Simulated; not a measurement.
# Polarisability and absorbance of two-dimensional TePtS (model structure), part 2 of 2

Wanted: the polarisability per area and the absorbance of a TePtS (model structure) sheet. The cell was made here by substitution or stacking, whether or not such a phase is known.

DFT, PBE, plane-wave PAW, default files, scalar-relativistic, independent-particle optical response without local fields.

So far: The starting structure; Relaxation.

### Step 3. Ground state and bands

The self-consistent density comes first; it also tells whether there is a gap, which decides the occupations and the need for a Drude term.

This step: DFT, PBE, plane-wave PAW, default files, scalar-relativistic, ground state.

Input file input.yaml:

```yaml
crystal:
  lattice:
    - [3.8093422439, -2.9e-09, 0.0]
    - [-1.9046711194, 3.2989871564, 0.0]
    - [0.0, 0.0, 28.9357941462]
  atoms:
    - { symbol: Pt, position: [0.3333333333, 0.6666666667, 0.3259597467] }
    - { symbol: Te, position: [0.0, 0.0, 0.276305761] }
    - { symbol: S, position: [0.6666666667, 0.3333333333, 0.367006632] }
  periodic: [true, true, false]
kpoints:
  mp_grid: { grid: [8, 8, 1] }
  band_path:
    path:
      - [0.0, 0.0, 0.0]
      - [0.5, 0.0, 0.0]
      - [0.33333333, 0.33333333, 0.0]
      - [0.0, 0.0, 0.0]
    npoints: 20
scf:
  occupations: { method: fermi_dirac, width: 0.05 }
  n_extra_bands: 7
hamiltonian:
  xc: pbe
  pseudopotentials: { kind: paw }
output:
  forces: true
  stress: true
  populations: true
  write_bands: true
  write_density: true
  write_potential: true
  elf: true
  volumetric_format: npy
```

Run with:

```sh
dft run input.yaml --threads 4 --pin off --max-ram 8192MiB --backend cpu --events-out ev --progress --plain --runs-dir out
```

Numbers of over 12 decimals in the logs are rounded to 6 here.

The program printed:

```text
[...]
Crystal: 3 atoms, lattice volume = 363.635 Å³
Basis set: ecut = 420 eV, 7105 PW (Γ), exchange–correlation on 54×54×400 points (8 copies of the dense FFT grid, shifted against one another)
Bands: 27, of which v1, the nominal top of the filled ones, is band 20 counted from 1 (19 counted from 0)
Symmetry: 6 space group operations
[...]
k-points: 10 of 64 (time reversal used)
[...]
SCF iter   1: F=—  HF=-20405.862404 eV  |F-HF|=—  |Δ(HF+E_count)|=         —  Δρ=1.53e-3  dr2=1.15e-2  ethr=1.77e-3  ⟨swp⟩=15.1  Hψ=2345  notcnv=0  defer=5
[...]
SCF iter   8: F=-20405.862433 eV  HF=-20405.862433 eV  |F-HF|=2.83e-8  |Δ(HF+E_count)|=   1.86e-6  Δρ=4.06e-6  dr2=5.06e-8  ethr=2.50e-10  ⟨swp⟩=26.3  Hψ=3290  notcnv=0
SCF 1 converged in 8 iterations: F = -20405.862433 eV  dr2 = 5.06e-8
[...]
NSCF: frozen V_eff on 61 k-points
SCF converged after 8 iterations
Free energy (F): -20405.862433 eV
[...]
Internal energy: -20405.862417 eV  (E = F + TS)
E sigma→0 (E₀):  -20405.862425 eV
Entropy (-TS):   -0.000015 eV (-0.005 meV/atom)
Fermi energy:    -5.019875 eV
[...]
--- Forces (eV/Å), atoms counted from 1 ---
  atom   1  Pt    -0.00000000     0.00000000    -0.00235959
  atom   2  Te     0.00000000     0.00000000     0.00062390
  atom   3  S     -0.00000000     0.00000000     0.00175594
  max |Σ_I F_I| component: 2.02e-5 eV/Å
--- 2D stress c σ (N/m, compression-positive) ---
        0.017159       0.000000       0.000000
        0.000000       0.017159       0.000000
        0.000000       0.000000       0.000000
  P = ½ c Tr σ = 0.0172 N/m
--- Band table (eV; the first three rows and the last of 10) ---
  k-point 0: bands = [... 16 lower, -7.1915, -5.9739, -5.6182, -5.6182, -2.7001, -2.7001, -1.6300, -0.5873, ... 3 higher]
  k-point 1: bands = [... 16 lower, -7.4361, -6.1408, -5.6768, -5.5766, -3.6477, -2.9442, -1.2656, -0.2091, ... 3 higher]
  k-point 2: bands = [... 16 lower, -7.8875, -6.4819, -6.0798, -5.7299, -4.4028, -3.1709, -0.5971, -0.4618, ... 3 higher]
  k-point 9: bands = [... 16 lower, -8.4331, -7.6419, -6.9930, -6.4875, -4.5257, -3.4141, -0.4887, 1.4830, ... 3 higher]
  the weakly bound empty levels are not read free of the cell's end (no_gap_told)
--- Löwdin populations: 3 sites ---
  site symbol       q [e]
     0     Pt     17.5290
     1     Te     15.9334
     2      S      6.3079
  spilling = 0.005741 (of n_electrons = 40.000000)
```

The job ended after 4.2 s (4 threads of AMD EPYC 9R45, shared host; peak memory 0.85 GiB; 16 s of CPU time).

The column dr2 measures how far the density is from self-consistency, as an energy; F and HF (Harris–Foulkes) agree once it is small.

Numbers from this step:

```
free energy                  : -20405.8624 eV
Fermi energy                 : -5.020 eV
gap by band count            : 0.9863 eV
electrons                    : 40
symmetry operations          : 6
gap on the path              : 0.8874 eV
least direct gap on the path : 1.230 eV
```

There is a gap, 0.89 eV on the path, so no carriers' term is needed.

Electronic bands along the path, in eV, zero at the Fermi level; v1 is the highest filled band, c1 the lowest empty one:

```tsv
point	v4	v3	v2	v1	c1	c2	c3	c4
Γ	-2.17	-0.95	-0.60	-0.60	2.32	2.32	3.39	4.43
halfway	-2.87	-1.46	-1.06	-0.71	0.62	1.85	4.42	4.56
M	-3.04	-2.71	-2.43	-1.83	1.56	1.94	3.47	5.17
halfway	-3.26	-2.79	-2.06	-1.48	0.87	1.66	4.17	6.34
K	-3.52	-2.55	-1.94	-1.52	0.39	1.58	4.63	6.45
halfway	-2.95	-1.63	-1.48	-0.57	0.91	1.13	4.75	5.16
Γ	-2.17	-0.95	-0.60	-0.60	2.32	2.32	3.39	4.43
```

Valence density in the ca plane at fractional y = 0.000, with atoms of Te within 0.2 Å of it. It is the smooth field of the valence electrons, not physical close to the nuclei.

Ten steps, logarithmic in the rise over the least value, from '0' (0 e/Å³) to '9' (15 e/Å³), each cell a mean:
```
00000000000012479863110000000000000000000000
00000000000001346542111000000000000000000000
00000000000001123322211110000000000000000000
00000000000000011222222221000000000000000000
00000000000000001122333322100000000000000000
00000000000000011122333221100000000000000000
00000000000000112222222211000000000000000000
00000000000001234432211100000000000000000000
00000000000012368753110000000000000000000000
00000000000012489973110000000000000000000000
```
Atoms in or near the plane, at fractional coordinates: Te at (0.28, 0.00).

Electrostatic potential energy in the ca plane at fractional y = 0.000, with atoms of Te within 0.2 Å of it. With pseudopotentials it is smooth inside the atoms' cores, unlike the true potential.

Ten even steps from '0' (-19 eV) to '9' (1 eV), each cell a mean:
```
99999999999884079930688999999999999999999999
99999999999886204203688899999999999999999999
99999999999987631136777888999999999999999999
99999999999988876666556778999999999999999999
99999999999998888775445667999999999999999999
99999999999988887776555678999999999999999999
99999999999988754456667788999999999999999999
99999999999987400015778889999999999999999999
99999999999885039711688999999999999999999999
99999999999874089950588999999999999999999999
```
Atoms in or near the plane, at fractional coordinates: Te at (0.28, 0.00).

### Step 4. Spectrum

With the density converged, the vertical transitions are summed over the zone.

This step: DFT, PBE, plane-wave PAW, default files, scalar-relativistic, independent-particle optical response without local fields.

input.yaml, the sections that differ from step 3:

```yaml
kpoints:
  mp_grid: { grid: [8, 8, 1] }
scf:
  occupations: { method: fixed }
output:
  optics:
    e_range: [0, 10]
    de: 0.05
    sigma: 0.1
    nscf_kmesh: { grid: [15, 15, 1] }
    bands: { spectra_wanted_up_to: 10 }
# crystal, hamiltonian: as in step 3
```

The program printed:

```text
[...]
Crystal: 3 atoms, lattice volume = 363.635 Å³
Basis set: ecut = 420 eV, 7105 PW (Γ)
Bands: 24, of which v1, the nominal top of the filled ones, is band 20 counted from 1 (19 counted from 0)
Symmetry: 6 space group operations
[...]
k-points: 10 of 64 (time reversal used)
[...]
SCF iter   1: F=—  HF=-20405.861851 eV  |F-HF|=—  |Δ(HF+E_count)|=         —  Δρ=1.51e-3  dr2=9.36e-3  ethr=1.77e-3  ⟨swp⟩=8.0  Hψ=1365  notcnv=0  defer=20
[...]
SCF iter  16: F=-20405.862471 eV  HF=-20405.862471 eV  |F-HF|=5.46e-11  |Δ(HF+E_count)|=  5.09e-11  Δρ=8.53e-9  dr2=2.38e-13  ethr=1.00e-12  ⟨swp⟩=18.2  Hψ=1363  notcnv=0
SCF 1 converged in 16 iterations: F = -20405.862471 eV  dr2 = 2.38e-13
[...]
output.optics: what the bands over the 51 summed would add to eps1, eps2 and the energy-loss function is held between a lower and an upper bound (10 Lanczos steps). eps1, eps2 and their loss function (loss_summed_bands) are given on every row as the summed bands alone make them. Along an axis, on a row where the two bounds hold the loss function to about 1 % of the greater of itself and 0.5 % of |1/eps|, its cell (loss_completed) is given, with the completed eps1 and eps2 that it is formed of (a cell that is left empty reads nan in the table and null in the record). The two bounds hold it so along every axis on all 201 rows up to 10.000 eV. [rest of the remark cut]
SCF converged after 16 iterations
Free energy (F): -20405.862471 eV
[...]
Internal energy: -20405.862471 eV  (E = F + TS)
E sigma→0 (E₀):  -20405.862471 eV
Fermi energy:    -5.511973 eV
[...]
--- Band table (eV; the first three rows and the last of 10) ---
  k-point 0: bands = [... 16 lower, -7.1915, -5.9738, -5.6181, -5.6181, -2.7001 (-2.7001°), -2.7001 (-2.7001°), -1.6274, -0.5944]
  k-point 1: bands = [... 16 lower, -7.4361, -6.1407, -5.6767, -5.5765, -3.6476, -2.9441, -1.2623, -0.2233]
  k-point 2: bands = [... 16 lower, -7.8875, -6.4819, -6.0798, -5.7299, -4.4027, -3.1708, -0.5949, -0.4602]
  k-point 9: bands = [... 16 lower, -8.4331, -7.6419, -6.9930, -6.4875, -4.5257, -3.4141, -0.4886, 1.4835]
  ° read free of the cell's end (the report's vacuum.weakly_bound_levels)
```

Run time: 21 s. Hardware: 4 threads; peak memory 1.4 GiB.

Numbers from this step:

| Property | Result |
| --- | --- |
| static polarisability along x | 9.840 Å |
| onset (0.5 % absorbance, or the direct gap if higher) | 1.259 eV |
| strongest absorbance peak | 5.847 eV |
| peak absorbance | 17.71 % |
| least direct gap on the mesh | 1.259 eV |
| bands summed | 51 |
| spectra valid up to | 14.51 eV |
| program's estimate of the k-sum error in Im epsilon | 0.12 % |
| electrons in the f-sum | 19.42 |

Absorbance of the free sheet, E ∥ x or y against photon energy; read off at these points:

photon energy (eV), absorbance of the free sheet, E ∥ x or y (%) and a bar:
```
    0.750        0.0 
    1.000        0.0 
    1.250        8.4 ##############
    1.500       14.0 ########################
    1.750       12.8 ######################
    2.000       11.9 ####################
    2.250       10.1 #################
    2.500       11.5 ####################
    2.750       15.6 ##########################
    3.000       14.0 ########################
    3.250        8.5 ##############
    3.500        6.9 ############
    3.700        9.3 ################
    3.750        9.2 ################
    4.000        5.8 ##########
    4.250        6.7 ###########
    4.500        6.6 ###########
    4.750        8.1 ##############
    5.000        4.6 ########
    5.250       11.7 ####################
    5.500       14.5 #########################
    5.750       16.5 ############################
    5.850       17.7 ##############################
    6.000       14.2 ########################
    6.250       12.8 ######################
    6.500       13.5 #######################
    6.600       14.4 ########################
    6.750       11.7 ####################
    7.000        7.5 #############
    7.250        6.3 ###########
    7.500        5.7 ##########
    7.750        5.8 ##########
    8.000        5.2 #########
    8.250        6.0 ##########
    8.500        5.4 #########
    8.750        7.1 ############
    9.000        7.9 #############
    9.250        7.6 #############
    9.500        7.6 #############
    9.750        7.5 #############
   10.000        8.1 ##############
```

The Im polarisability per area, E ∥ x or y has structure finer than the step of the table below, so its rows give means over 0.25 eV, whole bins alone (the curve runs from 0 to 10 eV). Peaks (eV: height): 1.500: 17.1, 2.700: 10.8, 5.850: 5.85.

Im polarisability per area, E ∥ x or y against photon energy; means over each step:

```tsv
photon energy (eV)	Im polarisability per area, E ∥ x or y (Å)
0.75	0
1.00	0.295
1.25	10.4
1.50	16.3
1.75	13.3
2.00	10.7
2.25	8.14
2.50	8.42
2.75	10.0
3.00	8.28
3.25	4.77
3.50	3.48
3.75	3.99
4.00	2.75
4.25	2.72
4.50	2.49
4.75	2.54
5.00	1.89
5.25	3.78
5.50	4.67
5.75	5.46
6.00	4.55
6.25	3.68
6.50	3.79
6.75	3.08
7.00	1.82
7.25	1.45
7.50	1.31
7.75	1.26
8.00	1.09
8.25	1.17
8.50	1.09
8.75	1.32
9.00	1.49
9.25	1.42
9.50	1.36
9.75	1.31
```

Table of Re polarisability per area, E ∥ x or y by photon energy:

```tsv
photon energy (eV)	Re polarisability per area, E ∥ x or y (Å)
0.00	9.84
0.25	10.0
0.50	10.6
0.75	11.8
1.00	15.0
1.25	21.9
1.50	9.07
1.75	4.42
2.00	1.60
2.25	1.36
2.50	2.71
2.75	-0.0710
3.00	-2.12
3.25	-3.27
3.50	-0.976
3.75	-1.22
4.00	-0.794
4.25	-0.559
4.50	0.106
4.75	0.0654
5.00	1.92
5.25	1.70
5.50	1.62
5.75	0.338
6.00	-1.84
6.25	-1.37
6.50	-1.27
6.75	-2.84
7.00	-2.18
7.25	-1.64
7.50	-1.23
7.75	-1.15
8.00	-0.836
8.25	-0.629
8.50	-0.494
8.75	-0.205
9.00	-0.235
9.25	-0.519
9.50	-0.366
9.75	-0.389
10.00	-0.241
```

### Step 5. Static response with local fields

Perturbation theory gives the static response with local fields and the functional's kernel, and it needs no empty bands.

This step: DFT, PBE, plane-wave PAW, default files, scalar-relativistic, static field response by perturbation theory with local fields.

Changes to input.yaml since step 4:

```diff
@@ -17,8 +17,2 @@
   pseudopotentials: { kind: paw }
-output:
-  optics:
-    e_range: [0, 10]
-    de: 0.05
-    sigma: 0.1
-    nscf_kmesh: { grid: [15, 15, 1] }
-    bands: { spectra_wanted_up_to: 10 }
+dielectric: {}
```

The program printed:

```text
[...]
Crystal: 3 atoms, lattice volume = 363.635 Å³
Basis set: ecut = 420 eV, 7105 PW (Γ), exchange–correlation on 54×54×400 points (8 copies of the dense FFT grid, shifted against one another)
Bands: 24, of which v1, the nominal top of the filled ones, is band 20 counted from 1 (19 counted from 0)
Symmetry: 6 space group operations
k-points: 21 of 64 (irreducible under 2 space group operations, time reversal used)
[...]
SCF iter   1: F=—  HF=-20405.862330 eV  |F-HF|=—  |Δ(HF+E_count)|=         —  Δρ=1.50e-3  dr2=9.41e-3  ethr=1.77e-3  ⟨swp⟩=8.0  Hψ=2914  notcnv=0  defer=42
[...]
SCF iter  14: F=-20405.862431 eV  HF=-20405.862431 eV  |F-HF|=4.73e-11  |Δ(HF+E_count)|=  7.28e-11  Δρ=3.54e-8  dr2=1.12e-11  ethr=1.00e-12  ⟨swp⟩=1.9  Hψ=1183  notcnv=0
SCF 1 converged in 14 iterations: F = -20405.862431 eV  dr2 = 1.12e-11
[...]
DFPT response loops at Γ: preconditioner auto → none (the input reference at scf.mixing.eps_inf says where Resta's filter doesn't serve); β = 0.50; Broyden in place of MSR1
── the response to a field inside a basis, on 12×12×1 k-points: an SCF that follows is theirs, and a resumed run solves both again ──
Bands: 21, of which v1, the nominal top of the filled ones, is band 20 counted from 1 (19 counted from 0)
k-points: 42 of 144 (irreducible under 2 space group operations, time reversal used)
[...]
Eigensolver: Dense (42 Hₖ)
SCF iter   1: F=—  HF=-20405.851453 eV  |F-HF|=—  |Δ(HF+E_count)|=         —  Δρ=1.08e-4  dr2=1.99e-5  ethr=1.00e-1
[...]
SCF iter   5: F=-20405.851454 eV  HF=-20405.851454 eV  |F-HF|=5.03e-8  |Δ(HF+E_count)|=   1.85e-7  Δρ=9.21e-6  dr2=9.51e-8  ethr=2.92e-9
SCF 1 converged in 5 iterations: F = -20405.851454 eV  dr2 = 9.51e-8
[...]
SCF converged after 14 iterations
Free energy (F): -20405.862431 eV
[...]
Internal energy: -20405.862431 eV  (E = F + TS)
E sigma→0 (E₀):  -20405.862431 eV
Fermi energy:    -5.512030 eV
[...]
--- Band table (eV; the first three rows and the last of 21) ---
  k-point 0: bands = [... 16 lower, -7.1915, -5.9739, -5.6181, -5.6181, -2.7001 (-2.7001°), -2.7001 (-2.7001°), -1.6297, -0.5850]
  k-point 1: bands = [... 16 lower, -7.4362, -6.1407, -5.6768, -5.5766, -3.6477, -2.9442, -1.2651, -0.2063]
  k-point 2: bands = [... 16 lower, -7.8875, -6.4819, -6.0798, -5.7299, -4.4028, -3.1709, -0.5968, -0.4615]
  k-point 20: bands = [... 16 lower, -8.0894, -7.4467, -7.1887, -6.1022, -4.4715, -3.4737, -0.3567, 0.8779]
  ° read free of the cell's end (the report's vacuum.weakly_bound_levels)
--- Dielectric response (ions clamped): 3 representative field directions + reference, inside a basis on a mesh of 144 k-points (Σ response iterations 18) ---
  ε∞ (high-frequency dielectric tensor):
        4.943513     0.000000     0.000000
        0.000000     4.943513     0.000000
        0.000000     0.000000     1.171966
  α∞ (the layer's polarisability for a field applied outside it; Å, Gaussian; ε∞ is over the cell's 28.936 Å):
        9.080481     0.000000     0.000000
        0.000000     9.080481     0.000000
        0.000000     0.000000     0.395976
  Born effective charges Z* (e; rows j = field, columns β = displacement):
    site 0:
         2.27869    0.00000    0.00000
         0.00000    2.27869   -0.00000
         0.00000    0.00000   -0.02536
    site 1:
        -0.09313    0.00000    0.00000
        -0.00000   -0.09313    0.00000
         0.00000    0.00000    0.02934
    site 2:
        -2.18556   -0.00000   -0.00000
        -0.00000   -2.18556   -0.00000
        -0.00000   -0.00000   -0.00398
  Z* charge neutrality: 9.675e-4 e pre-enforcement
  solved inside a basis spanned on kpoints, on 12×12×1 k-points, its susceptibility summed on 16×16×1: ε∞ is read to err by 2.0e-2, Z* by 1.9e-2 e (field_mesh: kpoints solves on kpoints); Z* is corrected for what the basis lacks
```

Wall time 28 s (4 threads); peak memory 1.4 GiB.

This step gave:

```
static polarisability along x : 9.081 Å
```

Polarisability per area with local fields (Å):

```
9.08 0.00 0.00
0.00 9.08 0.00
0.00 0.00 0.40
```

Diagonal elements. Born, by row:

```tsv
atom	Z*xx (e)	Z*yy (e)	Z*zz (e)
Pt1	2.279	2.279	-0.025
Te2	-0.093	-0.093	0.029
S3	-2.186	-2.186	-0.004
```

The principal values of the polarisability per area with local fields are 0.40, 9.08 and 9.08 Å.

### Step 6. What came out

| Property | Result |
| --- | --- |
| gap on the path | 0.887 eV |
| least direct gap on the path | 1.23 eV |
| static polarisability along x | 9.84 Å |
| onset (0.5 % absorbance, or the direct gap if higher) | 1.26 eV |
| strongest absorbance peak | 5.85 eV |
| peak absorbance | 17.7 % |
| static polarisability along x (static response with local fields) | 9.08 Å |

**Reading.** At this level (PBE, independent particles) the TePtS sheet has a static in-plane polarisability of 9.84 Å (9.08 Å with local fields) and absorbs 10.1 % of green light at normal incidence. The gap is indirect (0.89 eV), so absorption without phonons can begin only at the direct gap of 1.23 eV. Lines 0.1 eV wide carry a tail of absorption under the direct gap, past the threshold already at 1.09 eV. In the base run the highest peak of the absorbance is 17.7 % of normally incident light, at 5.85 eV (E ∥ x, up to 10 eV). With local fields and the functional's kernel the static response is 9.08 against 9.84 for independent particles (-8 %). In the base spectrum excitons and phonon-assisted transitions are missing, and so are local fields; PBE gaps are as a rule too small, which pulls the onset down and the polarisability up. In the base run ε includes the program's bounded estimate of what the bands above those summed add. Spin-orbit coupling is left out although heavy atoms are present. In the base run the cell is 28.9 Å high, and the in-plane polarisability is (ε − 1) times that height over 4π; a run in another cell uses its own height.

[Logs are printed without paths, hosts, clocks, repeated set-up lines and the standing remarks that a program may print on its own settings, such as how far it seeks lower states.]

[Hosts, paths, dates, database ids (printed as entryN), source tags and the programs' standing remarks are cut or masked in the printed files.]
